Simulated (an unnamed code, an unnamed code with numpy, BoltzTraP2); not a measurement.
## CdSe (Cadmoselite): Seebeck coefficient, 300 K against p-type doping, fitted and tested on a withheld row

The database entry behind the starting cell differs from later determinations by our own check (inner coordinate of an old entry), so it need not match the best structure at ambient conditions.

System: CdSe (Cadmoselite), 2 Cd and 2 Se in the cell, space group P6_3mc. Cell as run: a = 4.300, b = 4.300, c = 7.020 Å, angles 90.0, 90.0, 120.0°, 4 atoms. From the study “CdSe (Cadmoselite): band edges, effective masses and transport”.

Method: DFT LDA, scalar-relativistic, plane waves, PAW; PAW set soft_1 (unnamed code). Settings shared by all rows: cutoff 420 eV, Gaussian occupations. Semilocal functionals usually give gaps that are too small, and light masses that are too light along with them. Spin–orbit coupling is left out, which can shift and split bands of the heavier elements. The cell is held at the given size, where this functional leaves a pressure of -1.9 GPa; gaps, masses and elastic constants belong to that cell.

Boltzmann transport in rigid bands with a constant relaxation time, without phonon drag. Mean of the diagonal.

The table, with one value held back:

| p-type doping (cm⁻³) | Seebeck coefficient, 300 K (μV/K) |
| --- | --- |
| 1.000e17 | ? |
| 1.000e18 | 560.4 |
| 3.000e18 | 466.2 |
| 1.000e19 | 363.7 |
| 3.000e19 | 272.5 |
| 1.000e20 | 180.6 |
| 3.000e20 | 113.7 |
| 1.000e21 | 61.4 |

**Question.** Fit the rows given and predict the Seebeck coefficient, 300 K at p-type doping = 1.000e17 cm⁻³.

**Law.** For a non-degenerate semiconductor the Seebeck coefficient moves by (k/e) ln 10 = 198 μV/K for each decade of carriers, a straight line in log10 n. Only rows with |S| over 200 μV/K (a picked bound, near the onset of degeneracy) and past any maximum of |S| are used. In symbols, S = c0 + c1 log10 n, with Seebeck coefficient, 300 K in μV/K.

**Fit.** Least squares on 4 rows: the means are 18.7385 for log10 n and 415.7 for the value; the sums about the means are Sxx = 1.22753 and Sxy = -239.418. So c1 = Sxy/Sxx = -195.041 and c0 = 415.7 − c1 × 18.7385 = 4070.47.

```
p-type doping (cm⁻³)  log10 n  computed     fit  computed − fit
            1.000e18       18     560.4  559.73            0.67
            3.000e18   18.477     466.2  466.70           -0.50
            1.000e19       19     363.7  364.69           -0.99
            3.000e19   19.477     272.5  271.66            0.84
```

The slope is -195 μV/K a decade, 98 % of the non-degenerate 198.

**Prediction.** At p-type doping = 1.000e17 cm⁻³, log10 n = 17, so the law predicts 754.77 μV/K. The computed value is 741.5 μV/K, 13.27 below the prediction (1.8 % of it). The row lies beyond the fitted rows, so this is an extrapolation. The miss is 17 times the rms residual of the fit, 0.77.

So the prediction fails: the law follows the fitted rows but not this one.

Measured cost of this study's runs, whether or not they are used above (unnamed code, LDA, CdSe, 4 atoms, cutoff 420 eV), all on 4 threads of Arm Neoverse V1, shared host:

| run | k-mesh | dense mesh | wall time |
| --- | --- | --- | --- |
| SCF | 6×6×4 | – | 5.9 s |
| relaxation of atoms | 9×9×6 | – | 30 s |
| SCF, dense-mesh levels and bands, from a saved state | 9×9×6 | 18×18×8 | 35 s |
| SCF and states at listed k-points, from a saved state | 9×9×6 | – | 19 s |

Each time is that of one step. Some steps read the files of earlier runs, which need not all be listed here.

[Launcher and loader lines and one remark on files are left out of these logs.]

[Logs are printed without paths, hosts, clocks, repeated set-up lines and the standing remarks that a program may print on its own settings, such as how far it seeks lower states.]

[Hosts, paths, dates, database ids (printed as entryN), source tags and the programs' standing remarks are cut or masked in the printed files.]
